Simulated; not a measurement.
Entries from a set of simulations; values are calculated unless marked as measured.

```
The (100) face of bcc W (10-atom slab): surface electronic structure
1.0
     3.16469    0.00000    0.00000
     0.00000    3.16469    0.00000
     0.00000    0.00000   30.24111
W
10
Direct
  0.00000 0.00000 0.72906
  0.50000 0.50000 0.68326
  0.00000 0.00000 0.63001
  0.50000 0.50000 0.57849
  0.00000 0.00000 0.52616
  0.50000 0.50000 0.47384
  0.00000 0.00000 0.42151
  0.50000 0.50000 0.36999
  0.00000 0.00000 0.31674
  0.50000 0.50000 0.27094
# method: DFT, PBEsol, plane-wave PAW, default files, scalar-relativistic
# program: unnamed code
# settings of one run: cutoff 420 eV, 12×12×1 k-mesh, Fermi-Dirac occupations, smearing width 0.05 eV, photon energies (21.2, 100, 1486.7, 8047.8) eV, gaussian fwhm 0.1 eV, lorentzian fwhm at zero 0.05 eV, sample temperature 77 K, light unpolarised, analyser angle 60 deg from the beam (unpolarised) or the polarisation (linear), emission gaussian fwhm 0.3 eV, emission angle 30 deg from the normal, DOS method Gaussian, spectral half width 0.05 eV, supercell matrix ([1, 0, 0], [0, 1, 0], [0, 0, 1]), primitive lattice ([3.16469, 0.0, 0.0], [0.0, 3.16469, 0.0], [0.0, 0.0, 30.241105]) Å, paw
# cost: 2 runs, 64 s in all on 4 threads of Arm Neoverse V2, shared host (the runs of this entry)
# notes: The program’s warnings: gradients without spin orbit and xc potential rough in thin density. Spin–orbit coupling is left out, which matters for the heavy atoms here.
# work function: 4.22 eV
# W 5d centre of the filled part above −10 eV, from the plotted curve, middle: -3.13 eV
# W 5d centre of the filled part above −10 eV, from the plotted curve, layer 1: -2.10 eV
# W 5d centre of the filled part above −10 eV, from the plotted curve, layer 3: -3.12 eV
```

[Logs are printed without paths, hosts, clocks, repeated set-up lines and the standing remarks that a program may print on its own settings, such as how far it seeks lower states.]

[Hosts, paths, dates, database ids (printed as entryN), source tags and the programs' standing remarks are cut or masked in the printed files.]

[Maps of the electrostatic potential energy from the program leave out the sawtooth potential of an applied field or a dipole correction, so their vacuum need not be flat; work functions include it.]
